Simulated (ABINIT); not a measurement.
# Beyond one shot: GaAs (F-43m), part 2 of 2

Wanted: G0W0 and self-consistent gaps of GaAs (F-43m), with the cost of the cycles.

ABINIT 10.8.3; PBE and many-body steps on it, plane waves. Known limits of the many-body steps: not at the basis limit; mesh may overstate the screening; screening runs away on this mesh; no spin-orbit coupling; coarse k mesh.

So far. Step 14 (QSGW, cycle 4): Against the cycle before, the gap moves by +0.004 eV.

## (15) Screening, 4×4×4 mesh, 95 bands, screening to 136.1 eV

This step: RPA screening on PBE, plane waves, norm-conserving pseudopotentials.

run.abi

```
acell 3*1.0 Angstrom
rprim 
  0.000000000000 2.826850000000 2.826850000000
  2.826850000000 0.000000000000 2.826850000000
  2.826850000000 2.826850000000 -0.000000000000
ntypat 2
znucl 31 33
natom 2
typat 1 2
xred 
  0.000000000000 0.000000000000 0.000000000000
  0.250000000000 0.250000000000 0.250000000000
pp_dirpath "pseudos"
pseudos "Ga.upf, As.upf"
ecut 45
ngkpt 4 4 4
nshiftk 1
shiftk 0 0 0
kptopt 1
chksymbreak 0
istwfk *1
occopt 1
irdwfk 1
optdriver 3
nband 95
ecuteps 5
inclvkb 2
awtr 1
symchi 1
gwcalctyp 28
mbpt_sciss 0.762 eV
nqptdm 1
qptdm 
  0 0 0
indata_prefix "in"
outdata_prefix "out"
tmpdata_prefix "tmp"
```

On the command line:

```
> OMP_NUM_THREADS=1 mpirun -n 8 abinit run.abi > log
```

Wall time 12 s (8 MPI ranks of Intel Xeon Platinum 8259CL at 2.50GHz (Skylake/Cascade Lake), shared host); peak memory 1.6 GiB.

Numbers from this step:

- ε∞ with local fields, on this mesh, along the program's q direction: 66.86
- the same without local fields: 69.62
- plasma frequency: 36.65 eV
- plane waves in the screening matrix: 169

This screening uses the functional's bands under a rigid shift, the mean opening of the cycle before.

## (16) Screening, 4×4×4 mesh, 95 bands, screening to 136.1 eV

This step: RPA screening on PBE from quasiparticle energies and orbitals, plane waves, norm-conserving pseudopotentials.

run.abi, as its differences from that of step 15:

```diff
@@ -29,7 +29,13 @@
 symchi 1
+irdqps 1
 gwcalctyp 28
-mbpt_sciss 0.762 eV
-nqptdm 1
+nqptdm 7
 qptdm 
-  0 0 0
+  0.2500000000 0.0000000000 0.0000000000
+  0.5000000000 0.0000000000 0.0000000000
+  0.2500000000 0.2500000000 0.0000000000
+  0.5000000000 0.2500000000 0.0000000000
+  -0.2500000000 0.2500000000 0.0000000000
+  0.5000000000 0.5000000000 0.0000000000
+  -0.2500000000 0.5000000000 0.2500000000
 indata_prefix "in"
```

mrgscr.stdin

```
2
merged
q0_SCR
out_SCR
1
```

On the command line:

```
> OMP_NUM_THREADS=1 mpirun -n 8 abinit run.abi > log; mrgscr < mrgscr.stdin
```

Elapsed: 35 s, on 8 MPI ranks; peak memory 1.8 GiB.

Numbers from this step:

| Quantity | Value |
| --- | --- |
| plasma frequency | 36.65 eV |
| plane waves in the screening matrix | 169 |

This screening reads the quasiparticle levels of the cycle before.

## (17) QSGW, cycle 5

This step: QSGW on PBE, plane waves, norm-conserving pseudopotentials.

run.abi, as its differences from that of step 16:

```diff
@@ -23,12 +23,10 @@
 irdwfk 1
-optdriver 3
+optdriver 4
 nband 95
-ecuteps 5
-inclvkb 2
-awtr 1
-symchi 1
-irdqps 1
 gwcalctyp 28
-nqptdm 7
-qptdm 
+ecutsigx 45
+symsigma 0
+nkptgw 8
+kptgw 
+  0.0000000000 0.0000000000 0.0000000000
   0.2500000000 0.0000000000 0.0000000000
@@ -40,2 +38,16 @@
   -0.2500000000 0.5000000000 0.2500000000
+bdgw 
+  20 32
+  20 32
+  20 32
+  20 32
+  20 32
+  20 32
+  20 32
+  20 32
+ecuteps 5
+irdscr 1
+ppmodel 1
+irdqps 1
+rhoqpmix 0.3
 indata_prefix "in"
```

On the command line:

```
> OMP_NUM_THREADS=1 mpirun -n 8 abinit run.abi > log
```

Wall time 2.9 min (8 MPI ranks); peak memory 2.6 GiB; 24 min of CPU time.

This step gave:

```
quasiparticle gap on the mesh                         : 1.335 eV
gap of the density functional on the mesh             : 0.5078 eV
k of the valence top                                  : 0, 0, 0
k of the conduction bottom                            : 0, 0, 0
least direct quasiparticle gap on the computed points : 1.335 eV
```

Against the cycle before, the gap moves by +0.000 eV.

## (18) The runs together

Times are wall times on 8 MPI ranks of Intel Xeon Platinum 8259CL at 2.50GHz (Skylake/Cascade Lake), shared host, good to a factor of about two. A run's time includes the screening step that it read.

```
          run   mesh  bands  screening cutoff (eV)  DFT gap (eV)  gap on the mesh (eV)  direct (eV)  ε∞ used     time
         G0W0  4×4×4     95                  136.1         0.508                 1.150        1.150   140.44     64 s
QSGW, cycle 1  4×4×4     95                  136.1         0.508                 1.297        1.297   140.44  3.6 min
QSGW, cycle 2  4×4×4     95                  136.1         0.508                 1.316        1.316    69.35    4 min
QSGW, cycle 3  4×4×4     95                  136.1         0.508                 1.331        1.331    68.19  3.7 min
QSGW, cycle 4  4×4×4     95                  136.1         0.508                 1.335        1.335    67.24  3.5 min
QSGW, cycle 5  4×4×4     95                  136.1         0.508                 1.335        1.335    66.86  3.7 min
```

## (19) Results

| Property | Result |
| --- | --- |
| G0W0 | 1.150 eV |
| QSGW, cycle 1 | 1.297 eV |
| QSGW, cycle 2 | 1.316 eV |
| QSGW, cycle 3 | 1.331 eV |
| QSGW, cycle 4 | 1.335 eV |
| QSGW, cycle 5 | 1.335 eV |
| known limits | not at the basis limit; mesh may overstate the screening; screening runs away on this mesh; no spin-orbit coupling; coarse k mesh |

Only the bands that the input lists are updated; the others, empty or deep, keep the functional's energies or take a rigid shift. QSGW ends at 1.33 eV, +0.19 eV from G0W0, after 5 cycles that took 18 min beside the first screening; the last moved the gap by 0.000 eV. Against experiment, by QSGW, cycle 5: the direct gap of 1.33 eV lies −0.18 eV from the measured 1.51 eV (exciton, 77 K, 2020); the direct gap of 1.33 eV lies −0.08 eV from the measured 1.42 eV (exciton, 300 K, 2014); the direct gap of 1.33 eV lies −0.08 eV from the measured 1.418 ± 0.005 eV (direct, 300 K, 2008); the direct gap of 1.33 eV lies −0.08 eV from the measured 1.412 ± 0.01 eV (direct, 300 K, 2008). An exciton line or allowed optical edge lies below the quasiparticle gap by the binding energy; a forbidden edge can push the onset above it. These are gaps on the mesh, at modest bands and cutoff. The calculation has static nuclei and no excitons; a measured gap holds zero-point and thermal motion, which mostly lowers it. Bands and cutoff are finite, so the gap is not at the basis limit. The miss can reach some tenths of an eV and take either sign; the mesh is an error of its own. The 4×4×4 mesh is coarse for this cell, which bears on the long-range parts of exchange and screening. For the PBE start: The RPA ε∞ on this mesh reaches over 25; with a narrow direct gap a coarse mesh can overstate it, and the correction is then too small. For the PBE start: On this mesh the RPA ε∞ passes 90, more than nearly any semiconductor shows; a coarse mesh does this where one point with a narrow direct gap carries much weight. The screening is then too strong, and the G0W0 gap should not be taken as the material's. In the updated screening the q = 0 part is built from Kohn-Sham bands under a rigid shift, the other q from the quasiparticle levels. The many-body steps are scalar-relativistic: spin-orbit coupling is not in them.

[Paths, hosts, dates, memory and timing lines, banners, echoed tables and standing remarks are left out of the program output.]

[Logs are printed without paths, hosts, clocks, repeated set-up lines and the standing remarks that a program may print on its own settings, such as how far it seeks lower states.]

[Runs of the session that timed out or met a known fault of the program may be left out.]

[Hosts, paths, dates, database ids (printed as entryN), source tags and the programs' standing remarks are cut or masked in the printed files.]

[G0W0 gaps are taken among the corrected bands and points alone; a level outside them can change the order at an edge.]

[Where the unnamed code stands beside ABINIT at settings called matched, ABINIT's density can come from a denser mesh and the files from another edition; pairs whose starting gaps differed by over 0.03 eV were left out, so agreement reads better than it is.]
